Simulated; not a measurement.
# RbO: doping and the phonons, part 2 of 3

Wanted: phonon shifts of RbO against carrier density. The cell was relaxed beforehand at this level; its volume lies 9.3 % under that of the starting entry.

DFT LDA, scalar-relativistic, plane waves, PAW.

So far. Step 2 (Tighter thresholds): Little changed from the start: no atom moved by 0.005 Å and no cell edge by 0.1 %. The relaxed cell has a, b, c = 4.062, 5.811, 6.832 Å (conventional setting).

The database entry behind the starting cell has ideal inner coordinates that were not refined, so it need not match the best structure at ambient conditions.

**4. Phonons, charge -0.4 e/cell**

Phonons follow from the second derivative of the energy, found here by linear response.

Contents of input.yaml:

```yaml
crystal:
  lattice:
    - [-2.0309312939, 2.9054242123, 3.4159227555]
    - [2.0309312939, -2.9054242123, 3.4159227555]
    - [2.0309312939, 2.9054242123, -3.4159227555]
  atoms:
    - { symbol: Rb, position: [0.7460628098, 0.7460628098, 0.0] }
    - { symbol: Rb, position: [0.2539371902, 0.2539371902, 0.0] }
    - { symbol: O, position: [0.6265324781, 0.0, 0.6265324781] }
    - { symbol: O, position: [0.3734675219, 0.0, 0.3734675219] }
total_charge: -0.4
kpoints:
  mp_grid: { grid: [10, 10, 10] }
hamiltonian:
  xc: lda
scf:
  occupations: { method: fermi_dirac, width: 0.026 }
  n_extra_bands: 10
output:
  eigenvalues: true
phonons:
  method: dfpt
```

Run with:

```sh
> dft run input.yaml --threads 4 --pin off --max-ram 8192MiB --backend cpu --events-out ev --progress --plain --runs-dir out
```

Numbers of over 12 decimals in the logs are rounded to 6 here.

The program printed:

```text
[...]
zone centre: on kpoints.mp_grid the ground state, and the responses unless they are solved on pairs of k-points, stand on 282 of the mesh's 1000 k-points, reduced under 2 symmetry operations, with k and −k counted as one. Each operation leaves every solved displacement unchanged or reverses it
[...]
Crystal: 4 atoms, lattice volume = 80.626 Å³
Basis set: ecut = 420 eV, 1585 PW (Γ), exchange–correlation on 72×72×72 points (8 copies of the dense FFT grid, shifted against one another)
Bands: 26, of which v1, the nominal top of the filled ones, is band 15 counted from 1 (14 counted from 0)
Symmetry: 8 space group operations
k-points: 282 of 1000 (irreducible under 2 space group operations, time reversal used)
[...]
SCF iter   1: F=—  HF=-7448.373946 eV  |F-HF|=—  |Δ(HF+E_count)|=         —  Δρ=4.44e-2  dr2=1.95e0  ethr=1.77e-3  ⟨swp⟩=6.2  Hψ=40733  notcnv=0  defer=55
[...]
SCF iter  12: F=-7447.921647 eV  HF=-7447.921647 eV  |F-HF|=9.09e-13  |Δ(HF+E_count)|=  9.09e-12  Δρ=5.89e-8  dr2=2.76e-12  ethr=1.00e-12  ⟨swp⟩=12.2  Hψ=39851  notcnv=0
SCF 1 converged in 12 iterations: F = -7447.921647 eV  dr2 = 2.76e-12
[...]
DFPT response loops at Γ: preconditioner auto → Kerker (q_TF=auto, 2.319 Å⁻¹) (partly filled bands, converged f_vac=0.000); β = 1.00, the filter's whole step (`scf.mixing.beta` (0.50) is not read by the response loops under this deck's `scf.mixing.preconditioner`; to damp them name `kerker` or `kerker_dos`, under which they read `scf.mixing.beta`, and type it under 1.00, their step now; both keys bind the ground state too); Broyden in place of MSR1
SCF converged after 12 iterations
Free energy (F): -7447.921647 eV
[...]
Internal energy: -7447.918905 eV  (E = F + TS)
E sigma→0 (E₀):  -7447.920276 eV
Entropy (-TS):   -0.002742 eV (-0.686 meV/atom)
Fermi energy:    8.737903 eV
[...]
--- Band table (eV; the first three rows and the last of 282) ---
  k-point 0: bands = [... 11 lower, 2.0903, 2.1134, 5.5660, 6.3142, 8.0566, 9.4033, 10.4394, 11.8330, ... 7 higher]
  k-point 1: bands = [... 11 lower, 2.1050, 2.1742, 5.5605, 6.2563, 8.1832, 9.6376, 10.6047, 11.9573, ... 7 higher]
  k-point 2: bands = [... 11 lower, 2.1450, 2.3179, 5.5464, 6.0890, 8.5250, 10.1296, 11.0708, 12.0551, ... 7 higher]
  k-point 281: bands = [... 11 lower, 1.8010, 2.5099, 5.7714, 5.9504, 8.6683, 10.3875, 10.8961, 11.3320, ... 7 higher]
--- Phonons (Γ-DFPT): 6 representative perturbations + reference, on 282 of 1000 k-points (Σ response iterations 18) ---
  k mesh reduced under 2 symmetry operations, with k and −k counted as one. Each operation leaves every solved displacement unchanged or reverses it
  ASR residual: 9.306e-5 → 0.000e0 eV/Å²; symmetrization residual: 1.400e-4 eV/Å²
  ASR residual per site (eV/Å²): 7.05e-5 7.05e-5 9.31e-5 9.31e-5
  Γ frequencies (cm⁻¹): 0.00 0.00 0.00 94.70 103.50 114.34 174.03 181.22 204.23 220.96 257.49 708.30
  non-analytic LO–TO correction: not included (Born effective charges unavailable; polar crystals: no LO–TO splitting at Γ)
```

It took 38 s on 4 threads of Intel Xeon 6975P-C (Granite Rapids), shared host; peak memory 1.6 GiB; 2.4 min of CPU time.

Numbers from this step:

```
point group : mmm
```

**5. Self-consistent run, charge -0.16 e/cell**

input.yaml, as its differences from that of step 4:

```diff
@@ -10,3 +10,3 @@
     - { symbol: O, position: [0.3734675219, 0.0, 0.3734675219] }
-total_charge: -0.4
+total_charge: -0.16
 kpoints:
@@ -19,4 +19,5 @@
 output:
+  forces: true
+  stress: true
   eigenvalues: true
-phonons:
-  method: dfpt
+  populations: true
```

The program printed:

```text
[...]
Crystal: 4 atoms, lattice volume = 80.626 Å³
Basis set: ecut = 420 eV, 1585 PW (Γ)
Bands: 26, of which v1, the nominal top of the filled ones, is band 15 counted from 1 (14 counted from 0)
Symmetry: 8 space group operations
[...]
k-points: 171 of 1000
[...]
k-point 2: bands = [... 11 lower, 2.2326, 2.4056, 5.6323, 6.1736, 8.6640, 10.2245, 11.1718, 12.1630, ... 7 higher]
  k-point 170: bands = [... 11 lower, 1.8934, 2.5952, 5.8569, 6.0320, 8.8271, 10.4519, 11.0133, 11.4305, ... 7 higher]
--- Löwdin populations: 4 sites ---
  site symbol       q [e]
     0     Rb      8.1927
     1     Rb      8.1927
     2      O      6.7188
     3      O      6.7188
  spilling = 0.011175 (of n_electrons = 30.160000)
[key lines of the parts left out:]
SCF converged after 8 iterations
Free energy (F): -7450.005383 eV
Fermi energy:    8.589740 eV
P = ⅓ Tr σ = -0.5042 GPa (-5.042 kbar)
```

The job ended after 2.5 s (4 threads; peak memory 0.6 GiB).

**6. Phonons, charge -0.16 e/cell**

input.yaml, as its differences from that of step 5:

```diff
@@ -19,5 +19,4 @@
 output:
-  forces: true
-  stress: true
   eigenvalues: true
-  populations: true
+phonons:
+  method: dfpt
```

The program printed:

```text
[...]
Crystal: 4 atoms, lattice volume = 80.626 Å³
Basis set: ecut = 420 eV, 1585 PW (Γ), exchange–correlation on 72×72×72 points (8 copies of the dense FFT grid, shifted against one another)
Bands: 26, of which v1, the nominal top of the filled ones, is band 15 counted from 1 (14 counted from 0)
Symmetry: 8 space group operations
k-points: 282 of 1000 (irreducible under 2 space group operations, time reversal used)
[...]
k-point 1: bands = [... 11 lower, 2.1919, 2.2636, 5.6452, 6.3398, 8.3313, 9.7275, 10.7083, 12.0773, ... 7 higher]
  k-point 2: bands = [... 11 lower, 2.2327, 2.4056, 5.6323, 6.1736, 8.6640, 10.2245, 11.1718, 12.1630, ... 7 higher]
  k-point 281: bands = [... 11 lower, 1.8934, 2.5952, 5.8569, 6.0320, 8.8271, 10.4519, 11.0133, 11.4305, ... 7 higher]
[...]
ASR residual: 3.865e-5 → 0.000e0 eV/Å²; symmetrization residual: 4.952e-5 eV/Å²
  ASR residual per site (eV/Å²): 1.02e-5 1.02e-5 3.87e-5 3.87e-5
[...]
[key lines of the parts left out:]
SCF converged after 13 iterations
Free energy (F): -7450.005384 eV
Fermi energy:    8.589719 eV
```

It took 38 s on 4 threads; peak memory 1.6 GiB.

**7. Ground state, charge -0.04 e/cell**

input.yaml, as its differences from that of step 6:

```diff
@@ -10,3 +10,3 @@
     - { symbol: O, position: [0.3734675219, 0.0, 0.3734675219] }
-total_charge: -0.16
+total_charge: -0.04
 kpoints:
@@ -19,4 +19,5 @@
 output:
+  forces: true
+  stress: true
   eigenvalues: true
-phonons:
-  method: dfpt
+  populations: true
```

The program printed:

```text
[...]
Crystal: 4 atoms, lattice volume = 80.626 Å³
Basis set: ecut = 420 eV, 1585 PW (Γ)
Bands: 26, of which v1, the nominal top of the filled ones, is band 15 counted from 1 (14 counted from 0)
Symmetry: 8 space group operations
[...]
k-points: 171 of 1000
[...]
k-point 2: bands = [... 11 lower, 2.2810, 2.4528, 5.6795, 6.2187, 8.7583, 10.2808, 11.2280, 12.2301, ... 7 higher]
  k-point 170: bands = [... 11 lower, 1.9431, 2.6418, 5.9024, 6.0766, 8.9381, 10.4886, 11.0813, 11.4837, ... 7 higher]
--- Löwdin populations: 4 sites ---
  site symbol       q [e]
     0     Rb      8.1521
     1     Rb      8.1521
     2      O      6.7074
     3      O      6.7074
  spilling = 0.010685 (of n_electrons = 30.040000)
[key lines of the parts left out:]
SCF converged after 8 iterations
Free energy (F): -7451.023128 eV
Fermi energy:    8.384924 eV
P = ⅓ Tr σ = -0.1335 GPa (-1.335 kbar)
```

It took 2.4 s on 4 threads; peak memory 0.57 GiB; 8.6 s of CPU time.

**8. Phonons, charge -0.04 e/cell**

input.yaml, as its differences from that of step 7:

```diff
@@ -19,5 +19,4 @@
 output:
-  forces: true
-  stress: true
   eigenvalues: true
-  populations: true
+phonons:
+  method: dfpt
```

The program printed:

```text
[...]
Crystal: 4 atoms, lattice volume = 80.626 Å³
Basis set: ecut = 420 eV, 1585 PW (Γ), exchange–correlation on 72×72×72 points (8 copies of the dense FFT grid, shifted against one another)
Bands: 26, of which v1, the nominal top of the filled ones, is band 15 counted from 1 (14 counted from 0)
Symmetry: 8 space group operations
k-points: 282 of 1000 (irreducible under 2 space group operations, time reversal used)
[...]
k-point 1: bands = [... 11 lower, 2.2396, 2.3117, 5.6912, 6.3845, 8.4320, 9.7805, 10.7649, 12.1505, ... 7 higher]
  k-point 2: bands = [... 11 lower, 2.2810, 2.4528, 5.6795, 6.2187, 8.7583, 10.2808, 11.2280, 12.2301, ... 7 higher]
  k-point 281: bands = [... 11 lower, 1.9431, 2.6418, 5.9024, 6.0766, 8.9380, 10.4886, 11.0813, 11.4837, ... 7 higher]
[...]
ASR residual: 1.124e-4 → 0.000e0 eV/Å²; symmetrization residual: 4.855e-5 eV/Å²
  ASR residual per site (eV/Å²): 2.93e-5 2.93e-5 1.12e-4 1.12e-4
[...]
[key lines of the parts left out:]
SCF converged after 12 iterations
Free energy (F): -7451.023129 eV
Fermi energy:    8.384874 eV
```

Run time: 37 s. Hardware: 4 threads; peak memory 1.5 GiB; 2.3 min of CPU time.

**9. Ground state, charge 0 e/cell**

input.yaml, as its differences from that of step 8:

```diff
@@ -10,3 +10,2 @@
     - { symbol: O, position: [0.3734675219, 0.0, 0.3734675219] }
-total_charge: -0.04
 kpoints:
@@ -19,4 +18,5 @@
 output:
+  forces: true
+  stress: true
   eigenvalues: true
-phonons:
-  method: dfpt
+  populations: true
```

The program printed:

```text
[...]
Crystal: 4 atoms, lattice volume = 80.626 Å³
Basis set: ecut = 420 eV, 1585 PW (Γ)
Bands: 25, of which v1, the nominal top of the filled ones, is band 15 counted from 1 (14 counted from 0)
Symmetry: 8 space group operations
[...]
k-points: 171 of 1000
[...]
k-point 2: bands = [... 11 lower, 2.2982, 2.4695, 5.6963, 6.2347, 8.7954, 10.3018, 11.2481, 12.2556, ... 6 higher]
  k-point 170: bands = [... 11 lower, 1.9606, 2.6584, 5.9184, 6.0925, 8.9824, 10.5021, 11.1061, 11.5023, ... 6 higher]
--- Löwdin populations: 4 sites ---
  site symbol       q [e]
     0     Rb      8.1387
     1     Rb      8.1387
     2      O      6.7035
     3      O      6.7035
  spilling = 0.010518 (of n_electrons = 30.000000)
[key lines of the parts left out:]
SCF converged after 7 iterations
Free energy (F): -7451.355836 eV
Fermi energy:    7.347403 eV
P = ⅓ Tr σ = 0.0007 GPa (0.007 kbar)
```

It took 2.3 s on 4 threads; peak memory 0.59 GiB.

At this level the gap is 1.77 eV on the k-mesh of the self-consistent run, which can miss the band edges.

**10. Phonons, charge 0 e/cell**

input.yaml, as its differences from that of step 9:

```diff
@@ -18,5 +18,4 @@
 output:
-  forces: true
-  stress: true
   eigenvalues: true
-  populations: true
+phonons:
+  method: dfpt
```

The program printed:

```text
[...]
Crystal: 4 atoms, lattice volume = 80.626 Å³
Basis set: ecut = 420 eV, 1585 PW (Γ), exchange–correlation on 72×72×72 points (8 copies of the dense FFT grid, shifted against one another)
Bands: 25, of which v1, the nominal top of the filled ones, is band 15 counted from 1 (14 counted from 0)
Symmetry: 8 space group operations
k-points: 282 of 1000 (irreducible under 2 space group operations, time reversal used)
[...]
k-point 1: bands = [... 11 lower, 2.2566, 2.3287, 5.7076, 6.4004, 8.4719, 9.8001, 10.7848, 12.1779, ... 6 higher]
  k-point 2: bands = [... 11 lower, 2.2982, 2.4695, 5.6963, 6.2347, 8.7955, 10.3018, 11.2481, 12.2556, ... 6 higher]
  k-point 281: bands = [... 11 lower, 1.9606, 2.6584, 5.9184, 6.0925, 8.9824, 10.5021, 11.1061, 11.5023, ... 6 higher]
[...]
ASR residual: 9.356e-5 → 0.000e0 eV/Å²; symmetrization residual: 7.252e-7 eV/Å²
  ASR residual per site (eV/Å²): 2.31e-5 2.31e-5 9.36e-5 9.36e-5
[...]
[key lines of the parts left out:]
SCF converged after 9 iterations
Free energy (F): -7451.355837 eV
Fermi energy:    7.347417 eV
```

Run time: 35 s. Hardware: 4 threads; peak memory 1.5 GiB.

**11. Self-consistent run, charge 0.04 e/cell**

input.yaml, as its differences from that of step 10:

```diff
@@ -10,2 +10,3 @@
     - { symbol: O, position: [0.3734675219, 0.0, 0.3734675219] }
+total_charge: 0.04
 kpoints:
@@ -18,4 +19,5 @@
 output:
+  forces: true
+  stress: true
   eigenvalues: true
-phonons:
-  method: dfpt
+  populations: true
```

The program printed:

```text
[...]
Crystal: 4 atoms, lattice volume = 80.626 Å³
Basis set: ecut = 420 eV, 1585 PW (Γ)
Bands: 25, of which v1, the nominal top of the filled ones, is band 15 counted from 1 (14 counted from 0)
Symmetry: 8 space group operations
[...]
k-points: 171 of 1000
[...]
k-point 2: bands = [... 11 lower, 2.2638, 2.4155, 5.6620, 6.1748, 8.8068, 10.2914, 11.2580, 12.2528, ... 6 higher]
  k-point 170: bands = [... 11 lower, 1.9082, 2.6217, 5.8582, 6.0507, 9.0076, 10.4619, 11.1104, 11.5176, ... 6 higher]
--- Löwdin populations: 4 sites ---
  site symbol       q [e]
     0     Rb      8.1361
     1     Rb      8.1361
     2      O      6.6904
     3      O      6.6904
  spilling = 0.010245 (of n_electrons = 29.960000)
[key lines of the parts left out:]
SCF converged after 7 iterations
Free energy (F): -7451.611134 eV
Fermi energy:    6.302252 eV
P = ⅓ Tr σ = 0.2848 GPa (2.848 kbar)
```

Elapsed: 2.2 s, on 4 threads; peak memory 0.6 GiB.

**12. Phonons, charge 0.04 e/cell**

input.yaml, as its differences from that of step 11:

```diff
@@ -19,5 +19,4 @@
 output:
-  forces: true
-  stress: true
   eigenvalues: true
-  populations: true
+phonons:
+  method: dfpt
```

The program printed:

```text
[...]
Crystal: 4 atoms, lattice volume = 80.626 Å³
Basis set: ecut = 420 eV, 1585 PW (Γ), exchange–correlation on 72×72×72 points (8 copies of the dense FFT grid, shifted against one another)
Bands: 25, of which v1, the nominal top of the filled ones, is band 15 counted from 1 (14 counted from 0)
Symmetry: 8 space group operations
k-points: 282 of 1000 (irreducible under 2 space group operations, time reversal used)
[...]
k-point 1: bands = [... 11 lower, 2.2220, 2.2757, 5.6721, 6.3391, 8.4891, 9.7864, 10.7990, 12.1886, ... 6 higher]
  k-point 2: bands = [... 11 lower, 2.2640, 2.4157, 5.6622, 6.1750, 8.8071, 10.2915, 11.2581, 12.2529, ... 6 higher]
  k-point 281: bands = [... 11 lower, 1.9084, 2.6219, 5.8584, 6.0509, 9.0079, 10.4620, 11.1105, 11.5177, ... 6 higher]
[...]
ASR residual: 8.066e-5 → 0.000e0 eV/Å²; symmetrization residual: 6.784e-7 eV/Å²
  ASR residual per site (eV/Å²): 3.27e-6 3.27e-6 8.07e-5 8.07e-5
[...]
[key lines of the parts left out:]
SCF converged after 11 iterations
Free energy (F): -7451.611135 eV
Fermi energy:    6.302456 eV
```

Run time: 36 s. Hardware: 4 threads; peak memory 1.5 GiB.

**13. Self-consistent run, charge 0.16 e/cell**

input.yaml, as its differences from that of step 12:

```diff
@@ -10,3 +10,3 @@
     - { symbol: O, position: [0.3734675219, 0.0, 0.3734675219] }
-total_charge: 0.04
+total_charge: 0.16
 kpoints:
@@ -19,4 +19,5 @@
 output:
+  forces: true
+  stress: true
   eigenvalues: true
-phonons:
-  method: dfpt
+  populations: true
```

The program printed:

```text
[...]
Crystal: 4 atoms, lattice volume = 80.626 Å³
Basis set: ecut = 420 eV, 1585 PW (Γ)
Bands: 25, of which v1, the nominal top of the filled ones, is band 15 counted from 1 (14 counted from 0)
Symmetry: 8 space group operations
[...]
k-points: 171 of 1000
[...]
k-point 2: bands = [... 11 lower, 2.1574, 2.2530, 5.5551, 5.9939, 8.8384, 10.2574, 11.2892, 12.2459, ... 6 higher]
  k-point 170: bands = [... 11 lower, 1.7493, 2.5087, 5.6761, 5.9216, 9.0845, 10.3379, 11.1248, 11.5639, ... 6 higher]
--- Löwdin populations: 4 sites ---
  site symbol       q [e]
     0     Rb      8.1286
     1     Rb      8.1286
     2      O      6.6505
     3      O      6.6505
  spilling = 0.009440 (of n_electrons = 29.840000)
[key lines of the parts left out:]
SCF converged after 7 iterations
Free energy (F): -7452.347800 eV
Fermi energy:    5.990096 eV
P = ⅓ Tr σ = 1.2030 GPa (12.030 kbar)
```

Wall time 2.6 s (4 threads); peak memory 0.59 GiB.

[end of part 2 of 3]

[Launcher and loader lines and one remark on files are left out of these logs.]

[Logs are printed without paths, hosts, clocks, repeated set-up lines and the standing remarks that a program may print on its own settings, such as how far it seeks lower states.]

[Hosts, paths, dates, database ids (printed as entryN), source tags and the programs' standing remarks are cut or masked in the printed files.]
